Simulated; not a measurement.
## ScF (model structure) sheet: optical absorption

Aim: how much light one layer of ScF (model structure) absorbs, and at which energies. The structure is a model built here, which may or may not match a known phase.

Calculated with an electronic-structure code; DFT, PBE, plane-wave PAW, default files, scalar-relativistic, independent-particle optical response without local fields.

### 1. Starting point

The cell holds 4 atoms: 2 Sc and 2 F. Its edges and angles: a = 2.956 Å, b = 2.956 Å, c = 33.675 Å, α = 90.0°, β = 90.0°, γ = 60.0°. All Cl replaced by F in a single layer of ScCl. Vacuum lies along c. The height across the vacuum is the one that the program set for its solve, not the one typed.

### 2. Relaxation

The structure was built or cut out here, so it is relaxed before any spectrum is computed.

This step: DFT, PBE, plane-wave PAW, default files, scalar-relativistic, relaxation.

input.yaml reads:

```yaml
crystal:
  lattice:
    - [2.95588051, 0.0, 0.0]
    - [1.47794026, 2.55986762, 0.0]
    - [0.0, 0.0, 21.801412]
  atoms:
    - { symbol: Sc, position: [0.66666667, 0.66666667, 0.45095699] }
    - { symbol: Sc, position: [0.33333333, 0.33333333, 0.54904301] }
    - { symbol: F, position: [0.0, 0.0, 0.38675966] }
    - { symbol: F, position: [0.0, 0.0, 0.61324034] }
  periodic: [true, true, false]
kpoints:
  mp_grid: { grid: [10, 10, 1] }
scf:
  occupations: { method: fermi_dirac, width: 0.05 }
hamiltonian:
  xc: pbe
  pseudopotentials: { kind: paw }
output:
  forces: true
  stress: true
relax:
  f_tol: 0.02
  max_steps: 50
  cell: {}
```

Launch:

```console
$ dft run input.yaml --threads 4 --pin off --max-ram 8192MiB --backend cpu --events-out ev --progress --plain --runs-dir out
```

Numbers of over 12 decimals in the logs are rounded to 6 here.

Log:

```text
Warning: crystal.periodic: the lattice vector that does not repeat stood 0.000° off the slab's normal, 21.801 Å along it as the deck builds it. The run solves the slab on a vector along the normal, 33.675 Å long, with every atom where it was (on the deck's vector they left 16.86 Å outside them, and the widest stretch free of ions among them is 2.14 Å). A fractional position that the run reports is one of the run's ce [...]
crystal.periodic: the lattice vector that does not repeat stood 0.000° off the slab's normal, 21.801 Å along it as the deck builds it. The run solves the slab on a vector along the normal, 33.675 Å long, with every atom where it was (on the deck's vector they left 16.86 Å outside them, and the widest stretch free of ions among them is 2.14 Å). A fractional position that the run reports is one of the run's cell, which [...]
Engine: dft, x86_64-unknown-linux-gnu
Pseudopotentials: kind: paw
Pseudopotential: Sc, paw, valence charge 11, recommended cutoff 420 eV (normal), Sc.paw
Pseudopotential: F, paw, valence charge 7, recommended cutoff 420 eV (normal), F.paw
Functional definition: PBE
  parameter kappa = 0.804
  parameter beta = 0.066725
  exchange = pbe_x(kappa = kappa, mu = beta*pi^2/3)
  correlation = pbe_c(beta = beta)
Crystal: 4 atoms, lattice volume = 254.809 Å³
Basis set: ecut = 420 eV, 4901 PW (Γ), exchange–correlation on 40×40×480 points (8 copies of the dense FFT grid, shifted against one another)
Bands: 22, of which v1, the nominal top of the filled ones, is band 18 counted from 1 (17 counted from 0)
Symmetry: 12 space group operations
Space group: P-3m1 (ITA 164), of the structure as read, at distance tolerance 6.3e-5 Å
k-points: 14 of 100
Non-local potential: Sc, projectors of the file, l = 0: 3, l = 1: 2, l = 2: 3, l = 3: 1
Non-local potential: F, projectors of the file, l = 0: 2, l = 1: 2, l = 2: 1
PAW form: soft (Blöchl's): semilocal exchange-correlation on the pseudo side does not see the compensation charge
PAW one-centre angular grid: Sc, 590 points (default); XC on 64 Gauss nodes
PAW one-centre angular grid: F, 110 points (default); XC on 64 Gauss nodes
Initial density: superposition of atomic densities (neutral atoms: chi_scale 0, normalization atom), corrected by the library's trained network
Initial wavefunctions: pseudopotential atomic-orbital guess
Functional: x = pbe(κ = 0.804, μ = 0.219515), c = pbe(β = 0.066725)
SCF iter   1: F=—  HF=-5891.052141 eV  |F-HF|=—  |Δ(HF+E_count)|=         —  Δρ=4.98e-3  dr2=8.44e-2  ethr=1.77e-3  ⟨swp⟩=9.5  Hψ=2033  notcnv=0
preconditioner: auto → LDOS  [metal: Δε(μ)=0.042 eV  Ē_g=6.530 eV  σ=0.050 eV  W_gap=0.20  n_scr=20 (ndim 8)  ℏωp=9.3 eV  f_vac=0.775  D(μ)=6.18/eV (n_scr^D=22)  β→1.0]
SCF iter   2: F=—  HF=-5891.026769 eV  |F-HF|=—  |Δ(HF+E_count)|=   2.54e-2  Δρ=2.43e-3  dr2=1.12e-2  ethr=2.34e-4  ⟨swp⟩=3.9  Hψ=868  notcnv=0
SCF iter   3: F=—  HF=-5891.027771 eV  |F-HF|=—  |Δ(HF+E_count)|=   1.00e-3  Δρ=1.36e-3  dr2=4.81e-3  ethr=3.10e-5  ⟨swp⟩=3.1  Hψ=718  notcnv=0
SCF iter   4: F=—  HF=-5891.026420 eV  |F-HF|=—  |Δ(HF+E_count)|=   1.35e-3  Δρ=3.47e-4  dr2=3.21e-4  ethr=1.34e-5  ⟨swp⟩=3.4  Hψ=734  notcnv=0
SCF iter   5: F=—  HF=-5891.026453 eV  |F-HF|=—  |Δ(HF+E_count)|=   3.35e-5  Δρ=1.37e-4  dr2=4.48e-5  ethr=8.91e-7  ⟨swp⟩=3.4  Hψ=701  notcnv=0
SCF iter   6: F=—  HF=-5891.026490 eV  |F-HF|=—  |Δ(HF+E_count)|=   3.70e-5  Δρ=4.42e-5  dr2=5.30e-6  ethr=1.25e-7  ⟨swp⟩=3.6  Hψ=694  notcnv=0
SCF iter   7: F=—  HF=-5891.026498 eV  |F-HF|=—  |Δ(HF+E_count)|=   7.52e-6  Δρ=1.91e-5  dr2=4.92e-7  ethr=1.47e-8  ⟨swp⟩=2.9  Hψ=594  notcnv=0
SCF iter   8: F=-5891.026501 eV  HF=-5891.026500 eV  |F-HF|=1.48e-6  |Δ(HF+E_count)|=   2.00e-6  Δρ=8.45e-6  dr2=7.85e-8  ethr=2.78e-10  ⟨swp⟩=7.9  Hψ=1640  notcnv=0
SCF 1 converged in 8 iterations: F = -5891.026501 eV  dr2 = 7.85e-8
  greatest PAW one-centre occupation: 0.998 electrons in one spin orbital (limit 2), on the Sc atom at site 1 (counted from 0), in its partial waves of l = 0
relax step   1: F+E_penalty+E_count = -5891.02650113 eV  Δ(F+E_penalty+E_count) = +0.000e0 eV  max|allowed force component| = 4.256e0 eV/Å  Δτ_max = 0.0000 Å  P = +14.649 N/m  Ω = 254.809 Å³  fix = [c, alpha, beta]  reactions: c +0.000 N/m  (8 SCF iters, dr2 threshold 1.00e-7 eV, accepted)
Crystal: 4 atoms, lattice volume = 267.319 Å³
Basis set: ecut = 420 eV, 5129 PW (Γ), exchange–correlation on 40×40×480 points (8 copies of the dense FFT grid, shifted against one another)
Initial density: handed on by an earlier stage of this run
Initial wavefunctions: those handed on with the density
iter 1 solved again at ethr=2.47e-4 eV; its pass at ethr=3.10e-3 eV (dr2=8.88e-2 eV) is discarded
SCF iter   1: F=—  HF=-5892.131931 eV  |F-HF|=—  |Δ(HF+E_count)|=         —  Δρ=6.20e-3  dr2=8.81e-2  ethr=2.47e-4  ⟨swp⟩=2.5  Hψ=3121  notcnv=0
preconditioner: auto → LDOS  [metal: Δε(μ)=0.030 eV  Ē_g=7.128 eV  σ=0.050 eV  W_gap=0.15  n_scr=20 (ndim 8)  ℏωp=9.1 eV  f_vac=0.767  D(μ)=10.53/eV (n_scr^D=106)  β→1.0]
SCF iter   2: F=—  HF=-5892.110386 eV  |F-HF|=—  |Δ(HF+E_count)|=   2.15e-2  Δρ=3.36e-3  dr2=2.07e-2  ethr=2.45e-4  ⟨swp⟩=3.4  Hψ=645  notcnv=0
SCF iter   3: F=—  HF=-5892.116013 eV  |F-HF|=—  |Δ(HF+E_count)|=   5.63e-3  Δρ=1.65e-3  dr2=6.05e-3  ethr=5.76e-5  ⟨swp⟩=3.1  Hψ=602  notcnv=0
SCF iter   4: F=—  HF=-5892.119172 eV  |F-HF|=—  |Δ(HF+E_count)|=   3.16e-3  Δρ=1.29e-3  dr2=2.54e-3  ethr=1.68e-5  ⟨swp⟩=2.6  Hψ=488  notcnv=0
SCF iter   5: F=—  HF=-5892.121460 eV  |F-HF|=—  |Δ(HF+E_count)|=   2.29e-3  Δρ=7.42e-4  dr2=5.94e-4  ethr=7.07e-6  ⟨swp⟩=2.8  Hψ=504  notcnv=0
SCF iter   6: F=—  HF=-5892.122429 eV  |F-HF|=—  |Δ(HF+E_count)|=   9.69e-4  Δρ=4.66e-4  dr2=2.75e-4  ethr=1.65e-6  ⟨swp⟩=2.6  Hψ=549  notcnv=0
SCF iter   7: F=—  HF=-5892.122862 eV  |F-HF|=—  |Δ(HF+E_count)|=   4.34e-4  Δρ=2.44e-4  dr2=8.35e-5  ethr=7.64e-7  ⟨swp⟩=2.9  Hψ=555  notcnv=0
SCF iter   8: F=—  HF=-5892.122934 eV  |F-HF|=—  |Δ(HF+E_count)|=   7.19e-5  Δρ=8.94e-5  dr2=1.20e-5  ethr=2.32e-7  ⟨swp⟩=2.9  Hψ=621  notcnv=0
SCF iter   9: F=—  HF=-5892.122965 eV  |F-HF|=—  |Δ(HF+E_count)|=   3.06e-5  Δρ=3.65e-5  dr2=1.01e-6  ethr=3.33e-8  ⟨swp⟩=3.3  Hψ=620  notcnv=0
SCF iter  10: F=-5892.122979 eV  HF=-5892.122974 eV  |F-HF|=5.86e-6  |Δ(HF+E_count)|=   8.74e-6  Δρ=1.92e-5  dr2=2.69e-7  ethr=1.11e-9  ⟨swp⟩=6.6  Hψ=1366  notcnv=0
SCF 2 converged in 10 iterations: F = -5892.122979 eV  dr2 = 2.69e-7
[...]
[... from here on, the SCF cycles and remarks between the steps are left out ...]
relax step   4: F+E_penalty+E_count = -5892.50213713 eV  Δ(F+E_penalty+E_count) = -1.039e-1 eV  max|allowed force component| = 1.463e-1 eV/Å  Δτ_max = 0.0616 Å  P = +0.387 N/m  Ω = 306.154 Å³  energy of the carried Pulay correction = -2.851e-2 eV  fix = [c, alpha, beta]  reactions: c +0.000 N/m  (7 SCF iters, dr2 threshold 4.00e-7 eV, accepted)
relax step   5: F+E_penalty+E_count = -5892.50413326 eV  Δ(F+E_penalty+E_count) = -1.996e-3 eV  max|allowed force component| = 5.638e-2 eV/Å  Δτ_max = 0.0112 Å  P = +0.146 N/m  Ω = 306.006 Å³  energy of the carried Pulay correction = -2.843e-2 eV  fix = [c, alpha, beta]  reactions: c +0.000 N/m  (6 SCF iters, dr2 threshold 4.00e-7 eV, accepted)
relax step   6: F+E_penalty+E_count = -5892.50437830 eV  Δ(F+E_penalty+E_count) = -2.450e-4 eV  max|allowed force component| = 9.157e-3 eV/Å  Δτ_max = 0.0036 Å  P = -0.004 N/m  Ω = 306.050 Å³  energy of the carried Pulay correction = -2.846e-2 eV  fix = [c, alpha, beta]  reactions: c -0.000 N/m  (5 SCF iters, dr2 threshold 1.99e-7 eV, accepted)
relax step   7: F+E_penalty+E_count = -5892.61957535 eV  Δ(F+E_penalty+E_count) = -1.152e-1 eV  max|allowed force component| = 5.277e-3 eV/Å  Δτ_max = 0.0000 Å  P = +2.339 N/m  Ω = 306.050 Å³  fix = [c, alpha, beta]  reactions: c +0.000 N/m  stress off target by 2.34e0 N/m on what of the cell is left free  SCF on the basis re-selected at this cell (its energy is not comparable with the rows above)  (10 SCF iters)
relax step   8: F+E_penalty+E_count = -5892.63819945 eV  Δ(F+E_penalty+E_count) = -1.862e-2 eV  max|allowed force component| = 1.290e-2 eV/Å  Δτ_max = 0.0339 Å  P = +0.641 N/m  Ω = 314.912 Å³  energy of the carried Pulay correction = -5.093e-3 eV  fix = [c, alpha, beta]  reactions: c +0.000 N/m  (7 SCF iters, dr2 threshold 4.00e-7 eV, accepted)
relax step   9: F+E_penalty+E_count = -5892.63757378 eV  Δ(F+E_penalty+E_count) = +6.257e-4 eV  max|allowed force component| = 9.555e-3 eV/Å  Δτ_max = 0.0072 Å  P = -0.064 N/m  Ω = 318.414 Å³  energy of the carried Pulay correction = -7.476e-3 eV  fix = [c, alpha, beta]  reactions: c -0.000 N/m  (5 SCF iters, dr2 threshold 4.00e-7 eV, accepted)
relax step  10: F+E_penalty+E_count = -5892.63782796 eV  Δ(F+E_penalty+E_count) = -2.542e-4 eV  max|allowed force component| = 7.821e-4 eV/Å  Δτ_max = 0.0009 Å  P = -0.003 N/m  Ω = 318.095 Å³  energy of the carried Pulay correction = -7.250e-3 eV  fix = [c, alpha, beta]  reactions: c -0.000 N/m  (4 SCF iters, dr2 threshold 4.64e-9 eV, accepted)
relax step  11: F+E_penalty+E_count = -5892.64592033 eV  Δ(F+E_penalty+E_count) = -8.092e-3 eV  max|allowed force component| = 5.162e-4 eV/Å  Δτ_max = 0.0000 Å  P = +0.074 N/m  Ω = 318.095 Å³  fix = [c, alpha, beta]  reactions: c +0.000 N/m  stress off target by 7.42e-2 N/m on what of the cell is left free  SCF on the basis re-selected at this cell (its energy is not comparable with the rows above)  (8 SCF iters)
relax step  12: F+E_penalty+E_count = -5892.64577088 eV  Δ(F+E_penalty+E_count) = +1.494e-4 eV  max|allowed force component| = 2.827e-4 eV/Å  Δτ_max = 0.0011 Å  P = +0.007 N/m  Ω = 318.457 Å³  energy of the carried Pulay correction = -1.760e-4 eV  fix = [c, alpha, beta]  reactions: c +0.000 N/m  (5 SCF iters, dr2 threshold 6.17e-9 eV, accepted)
iter 1 solved again at ethr=7.20e-7 eV; its pass at ethr=3.10e-3 eV (dr2=2.59e-4 eV) is discarded
SCF iter   1: F=—  HF=-5892.645912 eV  |F-HF|=—  |Δ(HF+E_count)|=         —  Δρ=6.18e-6  dr2=9.60e-9  ethr=7.20e-7  ⟨swp⟩=4.9  Hψ=2834  notcnv=0
eigensolver tolerance schedule: the retry pair's looser diagonalisation over-reported the residual by 26967.71 of it (diagonalisation noise at an unbounded share of the residual, at the tolerance the schedule requests for it); recorded, not acted on — ethr = c·dr2/N_el stays at c = 1.0e-1
preconditioner: auto → LDOS  [metal: Δε(μ)=0.054 eV  Ē_g=7.220 eV  σ=0.050 eV  W_gap=0.25  n_scr=20 (ndim 8)  ℏωp=8.3 eV  f_vac=0.779  D(μ)=6.86/eV (n_scr^D=20)  β→1.0]
SCF iter   2: F=—  HF=-5892.645935 eV  |F-HF|=—  |Δ(HF+E_count)|=   2.34e-5  Δρ=1.09e-6  dr2=4.37e-9  ethr=2.67e-11  ⟨swp⟩=5.6  Hψ=1130  notcnv=0
SCF iter   3: F=—  HF=-5892.645935 eV  |F-HF|=—  |Δ(HF+E_count)|=   1.88e-7  Δρ=5.51e-7  dr2=7.60e-10  ethr=1.21e-11  ⟨swp⟩=2.6  Hψ=553  notcnv=0
SCF iter   4: F=—  HF=-5892.645935 eV  |F-HF|=—  |Δ(HF+E_count)|=   1.71e-7  Δρ=1.33e-7  dr2=1.65e-10  ethr=2.11e-12  ⟨swp⟩=3.1  Hψ=597  notcnv=0
SCF iter   5: F=—  HF=-5892.645935 eV  |F-HF|=—  |Δ(HF+E_count)|=   1.36e-8  Δρ=9.85e-8  dr2=4.86e-11  ethr=1.00e-12  ⟨swp⟩=2.1  Hψ=368  notcnv=0
SCF iter   6: F=-5892.645935 eV  HF=-5892.645935 eV  |F-HF|=1.08e-10  |Δ(HF+E_count)|=   1.25e-8  Δρ=2.86e-8  dr2=2.33e-12  ethr=1.00e-12  ⟨swp⟩=8.6  Hψ=1788  notcnv=0
SCF 13 converged in 6 iterations: F = -5892.645935 eV  dr2 = 2.33e-12
relax step  13: F+E_penalty+E_count = -5892.64593505 eV  Δ(F+E_penalty+E_count) = -1.642e-4 eV  max|allowed force component| = 2.646e-4 eV/Å  Δτ_max = 0.0000 Å  P = +0.009 N/m  Ω = 318.457 Å³  fix = [c, alpha, beta]  reactions: c +0.000 N/m  stress off target by 8.57e-3 N/m on what of the cell is left free  SCF on the basis re-selected at this cell (its energy is not comparable with the rows above)  (6 SCF iters)
basis re-selected at this cell: Δ(F+E_penalty+E_count) = -1.642e-4 eV, ΔP = +0.002 N/m vs the last step (what re-selecting the basis moved, of the pressure what is left beyond the Pulay correction that the steps carried, after the strain that the cell walked since its last selection, with what the two solves' SCF thresholds leave and, on support functions, any second-order correction that the steps lacked; it is no m [...]
SCF converged after 6 iterations
Free energy (F): -5892.645935 eV
Harris-Foulkes:  -5892.645935 eV  (|F-HF|=1.08e-10)
Internal energy: -5892.591826 eV  (E = F + TS)
E sigma→0 (E₀):  -5892.618880 eV
Entropy (-TS):   -0.054109 eV (-13.527 meV/atom)
Fermi energy:    -3.370073 eV
--- Per-component energies (eV) ---
  E_band       = -856.788504
  E_kinetic    = 935.919819
  E_local      = -81181.725994  (includes V_loc(G=0)·N_el)
  E_nonlocal   = 311.402048
  E_hartree    = 39952.387341
  E_xc         = -369.073815
  E_vxc        = -463.869447  (∫ρ·V_xc dr)
  E_paw        = -2311.471719  (= ΣΔE_a)
  E_vpaw       = -363.293531  (= ΣTr[D̂ρ^β])
  E_aug_tail   = 0.004099  (compensation charges beyond the density's cutoff)
  E_ewald      = 36769.966395
  E_smearing   = -0.054109  (= −TS)
  E_closure    = 0.000000  (closes the sum)
  Σ components = -5892.645935   (vs F -5892.645935, Δ=0.00e0)
--- Forces (eV/Å), atoms counted from 1 ---
  atom   1  Sc     0.00000000     0.00000000    -0.00026458
  atom   2  Sc    -0.00000000     0.00000000     0.00026458
  atom   3  F      0.00000000     0.00000000    -0.00008492
  atom   4  F     -0.00000000     0.00000000     0.00008492
  max |Σ_I F_I| component: 2.78e-17 eV/Å
--- 2D stress c σ (N/m, compression-positive) ---
        0.008567      -0.000000       0.000000
       -0.000000       0.008567       0.000000
        0.000000       0.000000       0.000000
  P = ½ c Tr σ = 0.0086 N/m
--- Relaxed structure (10 steps of the walk, 10 accepted, 3 SCFs on fresh bases) ---
  F+E_penalty+E_count = -5892.64593505 eV   max|allowed force component| = 2.646e-4 eV/Å   (the final SCF, on the basis selected at the relaxed cell)
  cell:  # Å, volume = 318.4572 Å³
    - [3.304495, -3.2272129641623853e-9, 0]
    - [1.652248, 2.861777, 0]
    - [0, 0, 33.675197]
  atoms:
    - { symbol: Sc, position: [0.666667, 0.666667, 0.285855] }
    - { symbol: Sc, position: [0.333333, 0.333333, 0.361547] }
    - { symbol: F, position: [0, 0, 0.253458] }
    - { symbol: F, position: [0, 0, 0.393945] }
```

Wall time 19 s (4 threads of Intel Xeon Platinum 8488C (Sapphire Rapids), shared host); peak memory 0.71 GiB; 67 s of CPU time.

With the open boundary the program solves in a cell lengthened to 33.7 Å along the normal; volumes below are of that cell.

Step by step:

```tsv
step	energy less that of the first step (eV)	largest force component (eV/Å)	volume (Å³)
1	0.0000	4.2557	254.81
2	-1.0965	0.2231	267.32
3	-1.3717	0.2628	285.35
4	-1.4756	0.1463	306.15
5	-1.4776	0.0564	306.01
6	-1.4779	0.0092	306.05
7*	-1.5931	0.0053	306.05
8	-1.6117	0.0129	314.91
9	-1.6111	0.0096	318.41
10	-1.6113	0.0008	318.09
11*	-1.6194	0.0005	318.09
12	-1.6193	0.0003	318.46
13*	-1.6194	0.0003	318.46
```

Relaxation steps marked * repeat the geometry before them on a plane-wave basis chosen anew for their cell, so energy and pressure can jump there.

The run keeps the 12 symmetry operations that it works with, so distortions that break them were not tested.

```tsv
cell as run	before	after	change
a (Å)	2.956	3.304	+11.8 %
b (Å)	2.956	3.304	+11.8 %
```

The atoms that moved most (Å, along periodic axes as changes of fractional coordinates times the final cell, across vacuum about the mean position):

```tsv
atom	dx	dy	dz	length
Sc1	0.000	0.000	-0.205	0.205
Sc2	0.000	0.000	0.205	0.205
F3	0.000	0.000	0.103	0.103
F4	0.000	0.000	-0.103	0.103
```

The relaxation ends with a largest force component of 2.6e-4 eV/Å.

### 3. Ground state and bands

First the ground state: is it a metal or has it a gap?

This step: DFT, PBE, plane-wave PAW, default files, scalar-relativistic, ground state.

The cell differs from the one that the last finished run ended in (c 33.675 → 19.730 Å).

input.yaml reads:

```yaml
crystal:
  lattice:
    - [3.3044954065, -3.2e-09, 0.0]
    - [1.652247706, 2.8617769671, 0.0]
    - [0.0, 0.0, 19.73]
  atoms:
    - { symbol: Sc, position: [0.6666666667, 0.6666666667, 0.4354046555] }
    - { symbol: Sc, position: [0.3333333333, 0.3333333333, 0.5645953445] }
    - { symbol: F, position: [0.0, 0.0, 0.3801082762] }
    - { symbol: F, position: [0.0, 0.0, 0.6198917238] }
kpoints:
  mp_grid: { grid: [9, 9, 1] }
  band_path:
    path:
      - [0.0, 0.0, 0.0]
      - [0.0, -0.5, 0.0]
      - [0.33333333, -0.33333333, 0.0]
      - [0.0, 0.0, 0.0]
    npoints: 20
scf:
  occupations: { method: fermi_dirac, width: 0.05 }
  n_extra_bands: 8
hamiltonian:
  xc: pbe
  pseudopotentials: { kind: paw }
output:
  forces: true
  stress: true
  populations: true
  write_bands: true
```

Log:

```text
[...]
Crystal: 4 atoms, lattice volume = 186.581 Å³
Basis set: ecut = 420 eV, 3701 PW (Γ), exchange–correlation on 48×48×270 points (8 copies of the dense FFT grid, shifted against one another)
Bands: 26, of which v1, the nominal top of the filled ones, is band 18 counted from 1 (17 counted from 0)
Symmetry: 12 space group operations
[...]
k-points: 12 of 81
[...]
SCF iter   1: F=—  HF=-5892.646519 eV  |F-HF|=—  |Δ(HF+E_count)|=         —  Δρ=3.32e-3  dr2=2.10e-2  ethr=1.77e-3  ⟨swp⟩=5.0  Hψ=1410  notcnv=0  defer=8
[...]
SCF iter   7: F=-5892.645650 eV  HF=-5892.645649 eV  |F-HF|=4.24e-7  |Δ(HF+E_count)|=   4.10e-6  Δρ=8.22e-6  dr2=8.45e-8  ethr=2.78e-10  ⟨swp⟩=9.2  Hψ=1493  notcnv=0
SCF 1 converged in 7 iterations: F = -5892.645650 eV  dr2 = 8.45e-8
[...]
NSCF: frozen V_eff on 61 k-points
SCF converged after 7 iterations
Free energy (F): -5892.645650 eV
[...]
Internal energy: -5892.590951 eV  (E = F + TS)
E sigma→0 (E₀):  -5892.618300 eV
Entropy (-TS):   -0.054699 eV (-13.675 meV/atom)
Fermi energy:    0.987894 eV
[...]
--- Forces (eV/Å), atoms counted from 1 ---
  atom   1  Sc     0.00000000    -0.00000000    -0.00038233
  atom   2  Sc    -0.00000000     0.00000000     0.00038233
  atom   3  F     -0.00000000     0.00000000    -0.00200754
  atom   4  F      0.00000000     0.00000000     0.00200754
  max |Σ_I F_I| component: 9.25e-18 eV/Å
--- Stress (GPa, compression-positive) ---
        0.005249       0.000000       0.000000
        0.000000       0.005249      -0.000000
        0.000000      -0.000000       0.008491
  P = ⅓ Tr σ = 0.0063 GPa (0.063 kbar)
--- Band table (eV; the first three rows and the last of 12) ---
  k-point 0: bands = [... 14 lower, -6.2422, -6.2422, -1.6947, 0.9616, 2.5544, 2.5544, 2.8477, 2.9705, ... 4 higher]
  k-point 1: bands = [... 14 lower, -6.2556, -6.2414, -1.4771, 1.0615, 2.2091, 2.5865, 2.8371, 2.9383, ... 4 higher]
  k-point 2: bands = [... 14 lower, -6.2431, -6.2350, -0.9580, 1.0874, 1.6461, 2.6502, 2.7093, 3.1704, ... 4 higher]
  k-point 11: bands = [... 14 lower, -6.0514, -6.0095, 0.6212, 0.6826, 0.6826, 2.8589, 2.8589, 3.5330, ... 4 higher]
--- Löwdin populations: 4 sites ---
  site symbol       q [e]
     0     Sc     10.3379
     1     Sc     10.3379
     2      F      7.5089
     3      F      7.5089
  spilling = 0.008509 (of n_electrons = 36.000000)
```

Elapsed: 2.1 s, on 4 threads; peak memory 0.57 GiB.

This step gave:

- free energy: -5892.6456 eV
- Fermi energy: 0.9879 eV
- electrons: 36
- symmetry operations: 12
- gap on the path: 0 eV

There are states at the Fermi level within the smearing, so the occupations stay smeared and the carriers get a Drude term.

Electronic bands along the path, in eV, zero at the Fermi level; # counts the bands kept:

```tsv
point	#5	#6	#7	#8	#9	#10	#11	#12
Γ	-7.23	-7.23	-2.68	-0.03	1.57	1.57	1.86	1.98
halfway	-7.23	-7.19	-1.80	0.07	0.53	1.59	1.77	2.24
M	-7.08	-7.04	-0.62	-0.43	-0.02	1.19	2.08	2.95
halfway	-7.06	-7.02	-0.54	-0.39	-0.10	1.44	2.03	2.88
K	-7.04	-7.00	-0.37	-0.30	-0.30	1.87	1.87	2.54
halfway	-7.19	-7.14	-1.58	0.03	0.41	1.51	1.88	2.12
Γ	-7.23	-7.23	-2.68	-0.03	1.57	1.57	1.86	1.98
```

(Part 1 of 2 ends here.)

[Logs are printed without paths, hosts, clocks, repeated set-up lines and the standing remarks that a program may print on its own settings, such as how far it seeks lower states.]

[Hosts, paths, dates, database ids (printed as entryN), source tags and the programs' standing remarks are cut or masked in the printed files.]
